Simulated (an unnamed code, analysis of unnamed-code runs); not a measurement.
# Ni_Mg in MgH2 (P4_2/mnm): configuration coordinates and capture (+1/0)

Aim: the energy curves of two charge states of Ni_Mg in MgH2 (P4_2/mnm) along the line between their structures, and what follows for transitions and capture. Model: a cell of 72 host atoms with 1 Mg taken out and 1 Ni put in, both states relaxed beforehand.

Calculated with the unnamed code; plane-wave PAW DFT, PBEsol+U (4 eV); two charge states of a defect supercell on the line between their minima, with what follows for optical transitions and capture.

Most raw output is cut from this account.

**1. Starting point**

The cell holds 72 atoms: 23 Mg, 48 H and 1 Ni. Its edges and angles: a = 8.954 Å, b = 8.954 Å, c = 9.023 Å, α = 90.0°, β = 90.0°, γ = 90.0°. It derives from MgH2 (space group P4_2/mnm). Nearest the centre at fractional (0.500, 0.500, 0.667): Ni68 at 0.00 Å, H15 at 1.72 Å, H28 at 1.72 Å, H48 at 1.72 Å, H34 at 1.72 Å, H54 at 1.72 Å, H71 at 1.73 Å, Mg62 at 2.93 Å.

Known beforehand: the electronic dielectric constant, (4.16, 4.16, 4.21), and the static one, (11.89, 11.89, 8.50), computed on the host (DFPT, PBEsol).

The cell's shortest repeat is 9.0 Å.

Found beforehand by place-levels on the two relaxed states: the level (+1/0) lies 1.42 eV above the valence top of a gap of 3.47 eV (PBEsol+U (4 eV)).

**2. Charge 0 at its own minimum**

This point is the zero of the line: the relaxed structure of the state that holds the electron.

cc1.q0_M2.l0/input.yaml reads:

```yaml
crystal:
  lattice:
    - [8.95437022, 0.0, 0.0]
    - [0.0, 8.95437022, 0.0]
    - [0.0, 0.0, 9.02322211]
  atoms:
    - { symbol: Mg, position: [0.24997059, 0.25000614, 0.16671997] }
    - { symbol: Mg, position: [0.00039441, 0.00023914, -0.00075637] }
    - { symbol: H, position: [0.34980829, 0.34956858, 0.00083455] }
[... 3 atom lines left out ...]
    - { symbol: Mg, position: [0.25660013, 0.25652324, 0.50101738] }
[... 1 atom line left out ...]
    - { symbol: H, position: [0.3498707, 0.34963562, 0.33252272] }
    - { symbol: H, position: [0.40509037, 0.10063448, 0.50012863] }
[... 1 atom line left out ...]
    - { symbol: H, position: [0.10087083, 0.40519241, 0.50006174] }
    - { symbol: Mg, position: [0.25643676, 0.25633273, 0.83242227] }
[... 1 atom line left out ...]
    - { symbol: H, position: [0.36427519, 0.36396979, 0.66678175] }
    - { symbol: H, position: [0.40501412, 0.10055369, 0.83328211] }
    - { symbol: H, position: [0.15731487, 0.15741876, 0.66664894] }
    - { symbol: H, position: [0.10087196, 0.4052095, 0.83329903] }
[... 6 atom lines left out ...]
    - { symbol: Mg, position: [0.25185368, 0.7489142, 0.50333591] }
[... 2 atom lines left out ...]
    - { symbol: H, position: [0.40896183, 0.59137232, 0.52523589] }
[... 2 atom lines left out ...]
    - { symbol: Mg, position: [0.25190874, 0.74883571, 0.83001514] }
[... 1 atom line left out ...]
    - { symbol: H, position: [0.34284674, 0.85487694, 0.66666523] }
    - { symbol: H, position: [0.40908025, 0.59144205, 0.80818932] }
    - { symbol: H, position: [0.1456359, 0.65812674, 0.6666586] }
[... 7 atom lines left out ...]
    - { symbol: Mg, position: [0.74884748, 0.2519259, 0.50333986] }
[... 4 atom lines left out ...]
    - { symbol: H, position: [0.59160358, 0.40924418, 0.52520365] }
    - { symbol: Mg, position: [0.74893708, 0.25183894, 0.83004673] }
[... 1 atom line left out ...]
    - { symbol: H, position: [0.85514801, 0.34255511, 0.66667709] }
[... 1 atom line left out ...]
    - { symbol: H, position: [0.65800499, 0.14581343, 0.66669756] }
    - { symbol: H, position: [0.59174235, 0.40929744, 0.80815323] }
[... 1 atom line left out ...]
    - { symbol: Mg, position: [0.50030087, 0.50021185, -0.00818615] }
[... 2 atom lines left out ...]
    - { symbol: H, position: [0.6507768, 0.65097378, 0.00088932] }
[... 1 atom line left out ...]
    - { symbol: Mg, position: [0.74425619, 0.74428715, 0.50096891] }
    - { symbol: Mg, position: [0.50034752, 0.50036486, 0.3415529] }
[... 1 atom line left out ...]
    - { symbol: H, position: [0.89989163, 0.59546773, 0.50013731] }
    - { symbol: H, position: [0.6508586, 0.65104754, 0.33254038] }
    - { symbol: H, position: [0.59566303, 0.90009896, 0.50007946] }
    - { symbol: Mg, position: [0.74410471, 0.74407793, 0.83240449] }
    - { symbol: Ni, position: [0.50034928, 0.50035132, 0.66668946], spin: 2.0 }
    - { symbol: H, position: [0.8433352, 0.8432553, 0.66677976] }
    - { symbol: H, position: [0.89983374, 0.59540052, 0.83317892] }
    - { symbol: H, position: [0.63637618, 0.63676067, 0.66660504] }
    - { symbol: H, position: [0.59571228, 0.90007837, 0.83330081] }
  host:
    repeats: [2, 2, 3]
    atoms:
      - { symbol: Mg, position: [0.5, 0.5, 0.5] }
      - { symbol: Mg, position: [0.0, 0.0, 0.0] }
      - { symbol: H, position: [0.69554375, 0.69554375, 0.0] }
      - { symbol: H, position: [0.80445625, 0.19554375, 0.5] }
      - { symbol: H, position: [0.30445625, 0.30445625, 0.0] }
      - { symbol: H, position: [0.19554375, 0.80445625, 0.5] }
basis:
  ecutwfc: 420
  xc_grid: 2
hamiltonian:
  xc: pbesol
  hubbard: { sites: [{ species: Ni, l: d, u_eff: 4.0 }] }
kpoints:
  mp_grid: { grid: [1, 1, 1] }
magnetization:
  spin_polarized: true
  initial_magnetization: 2
  spin_locking: { lock_magnetization: hard }
scf:
  occupations: { method: fermi_dirac, width: 0.01 }
  max_iter: 80
output:
  forces: true
  charged_corrections:
    epsilon: [4.16, 4.16, 4.21]
    static_epsilon: [11.89, 11.89, 8.5]
    defect_position: [0.5, 0.5, 0.666667]
  eigenvalues: true
checkpoint:
  read: "../q0_M2.relax_smeared.run"
  write: "../cc1.q0_M2.l0.run"
  compress: false
  write_wavefunctions: false
  write_every: 100000
```

Started as:

```console
> dft run input.yaml --threads 4 --pin off --max-ram 7536MiB --backend cpu --events-out ev --progress --plain --runs-dir out
```

It took 4.5 s on 4 threads of Arm Neoverse V2, shared host; peak memory 1.1 GiB.

**3. Points between and beyond the minima**

The two minima differ in many coordinates; the straight line between them reduces these to one, along which both energy curves can be drawn. Points beyond both ends test how harmonic the wells are.

Structures on the straight line R(λ) = R₀ + λ (R₁ − R₀), with the centre of mass held: λ = 0 is the minimum of charge 0, λ = 1 that of charge +1. Each run starts from a saved state.

One of them, charge +1, moment 1, at λ = -0.4:

cc1.qp1_M1.lm0.4/input.yaml differs from cc1.q0_M2.l0/input.yaml in the positions (at λ = -0.4) and in:

```yaml
total_charge: 1
magnetization:
  spin_polarized: true
  initial_magnetization: 1
  spin_locking: { lock_magnetization: hard }
output:
  forces: true
  charged_corrections:
    epsilon: [4.16, 4.16, 4.21]
    static_epsilon: [11.89, 11.89, 8.5]
    defect_position: [0.5, 0.5, 0.666667]
checkpoint:
  read: "../qp1_M1.relax_smeared.run"
  write: "../cc1.qp1_M1.lm0.4.run"
  compress: false
  write_wavefunctions: false
  write_every: 100000
```

Run time: 38 s. Hardware: 4 threads; peak memory 1.2 GiB.

One of them, charge 0, moment 2, at λ = -0.4:

The input cc1.q0_M2.lm0.4/input.yaml has the atoms of cc1.qp1_M1.lm0.4/input.yaml; these sections differ:

```yaml
magnetization:
  spin_polarized: true
  initial_magnetization: 2
  spin_locking: { lock_magnetization: hard }
checkpoint:
  read: "../q0_M2.relax_smeared.run"
  write: "../cc1.q0_M2.lm0.4.run"
  compress: false
  write_wavefunctions: false
  write_every: 100000
```

Left out against it: total_charge.

Wall time 11 s (4 threads); peak memory 1.2 GiB.

Energies over each state's lowest point (eV):

```csv
λ,Q (amu½ Å),"charge +1, moment 1","charge 0, moment 2"
-0.4,-0.543,1.1717,0.1140
0,0.000,0.7479,0.0000
0.5,0.678,0.2045,0.1728
1,1.357,0.0000,0.6955
1.4,1.900,0.1527,1.3838
```

The 10 points took 2.7 min together, 11 s each at the median.

On a common scale the upper curve is charge +1 with an electron at the conduction bottom, so its minimum is set 2.05 eV (gap less level) over that of charge 0.

**4. Configuration-coordinate diagram**

Each curve is fitted by a parabola E = ½ Ω² Q² through its own minimum; ħΩ is the phonon energy of the one effective mode and S = relaxation energy / ħΩ its Huang–Rhys factor.

ΔQ = 1.357 amu½ Å, ΔR = 0.511 Å, so the mode's mass is 7.0 amu. Point groups read at 0.1 Å tolerance: mmm (lower state), 2/m (upper state).

```csv
state,ħΩ (meV),relaxation energy (eV),S,largest miss of the parabola (meV)
"charge +1, moment 1",53.6,0.748,13.95,115.0
"charge 0, moment 2",56.5,0.695,12.30,8.3
```

The fit is rough: for the upper state it misses by up to 115 meV, the two points next to the minimum give ħΩ = 62 meV, and relaxation energy and ΔQ alone give 58 meV.

Move from the lower to the upper state's minimum by atom:

```csv
atom,x (Å),y (Å),z (Å),size
H34,0.034,-0.034,-0.200,0.206
H48,-0.034,0.034,0.199,0.205
H71,-0.122,-0.124,0.001,0.174
H15,0.119,0.122,-0.001,0.170
Mg31,-0.080,0.079,-0.011,0.113
Mg43,0.078,-0.080,0.011,0.112
Mg56,0.068,-0.066,0.027,0.099
Mg62,-0.066,0.068,-0.028,0.099
H17,0.056,0.055,0.000,0.078
H69,-0.055,-0.054,-0.001,0.077
Mg67,0.017,0.033,0.054,0.066
Mg61,0.032,0.016,-0.054,0.065
```

**5. Vertical changes of charge, corrected**

In an optical transition the ions can't follow, so only the electrons screen the change of charge; place-levels corrects the end points with that in mind.

cc1.vertical.yaml reads:

```yaml
host:
  run: host.point.run
  levels_from: { run: edges.point.run }
states: [q0.point.run, q0_M2.point.run, qp1_M1.point.run, qp1_M3.point.run]
geometry_from:
  q0.point.run: q0.relax_smeared.run
  q0_M2.point.run: q0_M2.relax_smeared.run
  qp1_M1.point.run: qp1_M1.relax_smeared.run
  qp1_M3.point.run: qp1_M3.relax_smeared.run
  host.point.run: host.relax.run
  cc1.qp1_M1.l1.run: qp1_M1.relax_smeared.run
  cc1.q0_M2.l0.run: q0_M2.relax_smeared.run
epsilon: [4.16, 4.16, 4.21]
static_epsilon: [11.89, 11.89, 8.5]
vertical:
  - { from: cc1.qp1_M1.l1.run, to: cc1.q0_M2.l1.run, alignment: { sites: { defect_position: [0.5, 0.5, 0.666667] } } }
  - { from: cc1.q0_M2.l0.run, to: cc1.qp1_M1.l0.run, alignment: { sites: { defect_position: [0.5, 0.5, 0.666667] } } }
```

Started as:

```console
> dft place-levels cc1.vertical.yaml -- --threads 4 --pin off --max-ram 7536MiB
```

The job ended after 0.41 s (4 threads).

Vertical changes of charge, corrected (eV). The first two columns give the cost with the electron taken from or given to that edge; the vertical level is the first column, with its sign turned where an electron leaves. One-particle levels count from the valence top, with their correction in brackets; a star marks one that the program finds not clear of the host's bands.

```csv
charges,"cost, electron at the valence top","cost, electron at the conduction bottom",correction,"one-particle level, first charge",second charge
+1 to 0,2.43,-1.05,0.08,1.83 (-0.42),3.04 (+0.58)
0 to +1,-0.34,3.13,0.56,1.00 (-0.06),-0.23 (-1.06) *
```

**6. Orbitals for the electron–phonon coupling**

The coupling needs overlaps of orbitals at neighbouring structures, which the program takes from norm-conserving runs with a tight threshold. They are made at the minimum of charge 0, the less charged state, and at four steps along the line, two short and two twice as long. The cutoff is set under the files' recommended 1333 eV to save time; its effect on the coupling is not tested here.

The input cc1.nc0/input.yaml has the atoms of cc1.q0_M2.l0/input.yaml; these sections differ:

```yaml
crystal:
  symmetry: { detect: false }
basis:
  xc_grid: 2
  ecutwfc: 820
hamiltonian:
  xc: pbesol
  hubbard: { sites: [{ species: Ni, l: d, u_eff: 4.0 }] }
  pseudopotentials: { kind: nc }
scf:
  occupations: { method: fermi_dirac, width: 0.01 }
  max_iter: 120
  lower_state_search: "off"
  n_extra_bands: 64
  convergence: { dr2_threshold: "1.0e-12 eV" }
output:
  orbitals: { bands: [v30, c30], seedname: "../cc1.nc0" }
  eigenstates: { localisation: true }
checkpoint:
  write: "../cc1.nc0.run"
  compress: false
  write_wavefunctions: true
  write_every: 100000
```

Left out against it: crystal.host.

Started as:

```console
> dft run input.yaml --threads 4 --pin off --max-ram 7536MiB --backend cpu --events-out ev --progress --plain --runs-dir out
```

It took 29 s on 4 threads; peak memory 2.4 GiB.

Levels next to the filling edge (bands from 0):

```csv
spin,band,energy (eV),occupation,spread over (atoms)
down,141,1.624,1.00,22.1
down,142,1.629,1.00,17.7
down,143,1.631,1.00,19.5
down,144,1.653,1.00,20.4
down,145,1.664,1.00,19.7
down,146,1.700,1.00,16.6
down,147,4.809,0.00,3.8
down,148,4.847,0.00,3.9
down,149,6.599,0.00,58.4
down,150,6.863,0.00,50.6
down,151,6.895,0.00,43.1
up,143,1.613,1.00,17.6
up,144,1.629,1.00,18.5
up,145,1.653,1.00,19.5
up,146,1.678,1.00,11.9
up,147,2.963,1.00,9.4
up,148,3.039,1.00,9.9
up,149,6.565,0.00,59.0
up,150,6.768,0.00,47.1
up,151,6.856,0.00,41.4
up,152,7.039,0.00,54.3
up,153,7.039,0.00,48.2
```

The displaced runs:

```csv
Q (amu½ Å),outcome,energy less the first (meV),time
-0.1975,converged,20.15,30 s
-0.0988,converged,6.34,30 s
0.0988,converged,1.07,30 s
0.1975,converged,9.47,29 s
```

**7. The coupling**

The slope of the matrix element between the defect level and the band-edge states, along the line, is the coupling that drives capture.

cc1.yaml reads:

```yaml
reference: cc1.nc0.orbitals
displaced: [cc1.nc1.orbitals, cc1.nc2.orbitals, cc1.nc3.orbitals, cc1.nc4.orbitals]
states: [v8, c8]
```

Started as:

```console
> dft overlap-orbitals cc1.yaml
```

The job ended after 0.35 s (4 threads).

W = d⟨defect|H|band⟩/dQ in eV amu⁻½ Å⁻¹, root mean square over the states named: the first spread-out states under and over the defect level, with partners within 0.06 eV, five at most; they need not be the host's band edges:

```csv
carrier,spin,defect level,edge states,|W|,|W| with the projectors' correction,fit error,slope of the defect level (same unit)
electron,up,c1,c2,0.00223,not made,1.1e-6,0.866
```

The largest couplings of the defect level to single states of the window: v1 (-0.08 eV) 0.25, c5 (+4.00 eV) 0.10, c3 (+3.73 eV) 0.095, c7 (+4.04 eV) 0.069, v7 (-1.44 eV) 0.026.

**8. Masses of the carriers**

A charged centre draws or repels the carrier, by a factor that depends on its mass.

masses/input.yaml reads:

```yaml
crystal:
  lattice:
    - [4.4771851102, 0.0, 0.0]
    - [0.0, 4.4771851102, 0.0]
    - [0.0, 0.0, 3.0077407024]
  atoms:
    - { symbol: Mg, position: [0.5, 0.5, 0.5] }
    - { symbol: Mg, position: [0.0, 0.0, 0.0] }
    - { symbol: H, position: [0.6955437521, 0.6955437521, 0.0] }
    - { symbol: H, position: [0.8044562479, 0.1955437521, 0.5] }
    - { symbol: H, position: [0.3044562479, 0.3044562479, 0.0] }
    - { symbol: H, position: [0.1955437521, 0.8044562479, 0.5] }
basis:
  ecutwfc: 420
  xc_grid: 2
hamiltonian:
  xc: pbesol
kpoints:
  mp_grid: { grid: [6, 6, 9] }
scf:
  occupations: { method: fixed }
  n_extra_bands: 6
  self_checks: high
output:
  eigenstates:
    kpoints:
      - [0.153646, 0.15625, -0.067708]
      - [0.17502298, 0.15625, -0.067708]
      - [0.13226902, 0.15625, -0.067708]
      - [0.153646, 0.17762698, -0.067708]
      - [0.153646, 0.13487302, -0.067708]
      - [0.153646, 0.15625, -0.0533471]
      - [0.153646, 0.15625, -0.0820689]
      - [0.398438, 0.398438, -0.5]
      - [0.41981498, 0.398438, -0.5]
      - [0.37706102, 0.398438, -0.5]
      - [0.398438, 0.41981498, -0.5]
      - [0.398438, 0.37706102, -0.5]
      - [0.398438, 0.398438, -0.4856391]
      - [0.398438, 0.398438, -0.5143609]
checkpoint:
  read: "../edges.run"
```

Started as:

```console
> dft run input.yaml --threads 4 --pin off --max-ram 7536MiB --backend cpu --events-out ev --progress --plain --runs-dir out
```

The job ended after 0.57 s (4 threads; peak memory 0.32 GiB).

Second differences of the edge levels at 0.03 Å⁻¹, averaged as inverse masses over directions and degenerate bands, give 0.47 mₑ for electrons and 0.95 mₑ for holes (no spin–orbit coupling). They enter the Sommerfeld factor and the thermal velocity alone.

**9. Capture of an electron, charge +1 to 0**

The curves, the energy released (gap less level) and the coupling give the rate of capture by emission of many phonons. The lines are broadened by 0.8 of the final state's quantum from a parabola through all points (the command fits its own curves, starred points included); the degeneracy counts equivalent final structures from the two point groups; the ions beyond the cell enter as one more mode, at the host's longitudinal optical energy from its linear-response run.

cc1.electron.yaml reads:

```yaml
curves:
  runs:
    initial: [cc1.qp1_M1.lm0.4.run, cc1.qp1_M1.l0.run, cc1.qp1_M1.l0.5.run, cc1.qp1_M1.l1.run, cc1.qp1_M1.l1.4.run]
    final: [cc1.q0_M2.lm0.4.run, cc1.q0_M2.l0.run, cc1.q0_M2.l0.5.run, cc1.q0_M2.l1.run, cc1.q0_M2.l1.4.run]
    polar_host:
      electronic_epsilon: 4.18
      static_epsilon: 10.63
      phonon_energy: "134.9 meV"
energy_released: "2.049 eV"
coupling: 0.00223
coupling_at: final
degeneracy: 1
carrier:
  effective_mass: 0.473
  charge_ratio: -1
  epsilon: 10.63
temperatures: [77, 200, 300, 400, 500, 600]
broadening: "45.2 meV"
```

Started as:

```console
> dft capture-carriers cc1.electron.yaml
```

It took 0.23 s on 4 threads.

The same call with one choice changed, at 300 K:

```csv
change,C (cm³/s),ratio to the first
none,5.46e-11,1
no polar mode of the host,5.90e-13,0.011
"2.249 eV released, off the level's value on purpose (wrong on purpose)",1.58e-11,0.29
a broadening of 0.1 phonon quanta (wrong on purpose),5.69e-11,1.0
```

The fitted parabolas miss points or take in starred ones, and a rate that needs many phonons depends steeply on them.

**10. Outcome**

| Item | Value |
| --- | --- |
| level (plus 1/0) above the valence top | 1.42 eV |
| ΔQ | 1.36 amu½ Å |
| relaxation energy of charge plus 1 | 0.75 eV |
| relaxation energy of charge 0 | 0.70 eV |
| effective phonon of charge 0 | 57 meV |
| Huang–Rhys factor of charge 0 | 12.3 |
| vertical level, plus 1 to 0 | 2.43 eV above the valence top |
| vertical level, 0 to plus 1 | 0.34 eV above the valence top |
| coupling to the empty band states c2 | 0.0022 eV amu⁻½ Å⁻¹ |

A change of charge +1/0 moves the atoms by ΔQ = 1.36 amu½ Å and the cell's lattice takes up 0.75 eV (charge +1) and 0.70 eV (charge 0). From the lower to the upper state's minimum the largest moves are 0.17 to 0.21 Å, by 4 H atoms, 1.7 Å from the defect's centre. One parabola misses the points of the upper curve by much, through anharmonicity or a point on another state, so phonon energy and S are rough. From the cell's curves alone, an electron falling from the conduction bottom emits at 1.35 eV, and lifting it back takes 2.80 eV. For +1 to 0, the corrected one-particle levels (1.83 and 3.04 eV) miss the vertical level from total energies (2.43 eV) by up to 0.62 eV; PBEsol+U (4 eV)'s curvature in the occupation and the error of the finite-size corrections both go into that miss. With the corrections the emission is 1.05 eV, not 1.35: the difference comes from what the ions beyond the cell would take up later and the corrections and alignments at the two structures. Along this line the defect level barely couples to the empty band states taken, so the printed electron coefficient (5.5e-11 cm³/s at 300 K) isn't taken as a result: other states of the band, or modes off this line, can couple more. The band states that the cell holds at the zone centre lie 1.39 eV farther apart than the gap, either because an edge doesn't fold onto this point or because the defect and the small cell push them apart; a coupling or rate may be that of a state off the edge. One coordinate stands for all modes. Where the curves cross high up or not at all, a rate falls steeply with the energy released, so the functional's gap error can move it by orders of magnitude. Ions beyond the cell can't answer the change of charge, so relaxation energies and S on the line, which come from uncorrected cell energies, are too small in ionic hosts, in small cells by a factor that can pass two. The runs told in this session's steps took 5.2 min of wall time together, on 4 threads. Keep in mind: sampling at the zone centre alone can move energies of charged and open-shell states by tenths of an eV or more in cells of this size; the images are only 9.0 Å apart; the impurity's levels and spin depend on the U chosen (Ni d 4.0 eV).

[Logs are printed without paths, hosts, clocks, repeated set-up lines and the standing remarks that a program may print on its own settings, such as how far it seeks lower states.]

[Hosts, paths, dates, database ids (printed as entryN), source tags and the programs' standing remarks are cut or masked in the printed files.]

[For some hosts the program warned that the k-mesh of the response run may be too coarse for force constants and the static dielectric constant; such warnings are not shown here.]
